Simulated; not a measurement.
The compound is LiVSe2 (P-3m1).

Symmetry: P-3m1, No. 164, trigonal system. Conventional cell: a = 3.534 Å, b = 3.534 Å, c = 6.459 Å, α = 90.00°, β = 90.00°, γ = 120.00°. Li has 6 Se at 2.67 Å nearest. Nearest to V lie 6 Se at 2.54 Å. Nearest to Se lie 3 V at 2.54 Å and 3 Li at 2.67 Å. Farther neighbours and most contacts between anions are not listed.

```xyz
4
Lattice="2.4991 0.0000 -2.4991 -2.4991 2.4991 0.0000 3.7292 3.7292 3.7292" Properties=species:S:1:pos:R:3 pbc="T T T"
Li    1.8646    1.8646    1.8646
V     0.0000    0.0000    0.0000
Se    0.0369    2.5360    0.0369
Se    3.6923    3.6923    1.1932
```

The cell and positions are those that the Materials Project relaxed with its own functionals (PBE, PBE+U or r2SCAN), kept fixed. PAW set soft_2, made with PBE.

A constrained-RPA run (non-magnetic LDA; V d, bands v1 to c4, 6×6×4 mesh, medium accuracy) builds 5 functions on bands 3.6 eV wide, with 2.0 electrons in the window. The bare on-site interaction is 13.4 eV and the bare J 0.41 eV.

Question: Estimate U, U′ and J.

On the V d shell, U = 1.94 eV (15 % of the bare value), U′ = 1.30 eV, J = 0.30 eV.

The parent state is non-magnetic and the interaction static (zero frequency); U depends on the window and the orbitals, so it belongs to this model alone.

Run time: 11 min on 4 threads of Arm Neoverse V1, shared host (SCF and constrained RPA, LDA, LiVSe2, 4 atoms, k-mesh 12×12×4, cutoff 420 eV, screening k-mesh 6×6×4).

[Paths, hosts, dates, memory and timing lines, banners, echoed tables and standing remarks are left out of the program output.]

[Logs are printed without paths, hosts, clocks, repeated set-up lines and the standing remarks that a program may print on its own settings, such as how far it seeks lower states.]

[Runs of the session that timed out or met a known fault of the program may be left out.]

[Hosts, paths, dates, database ids (printed as entryN), source tags and the programs' standing remarks are cut or masked in the printed files.]
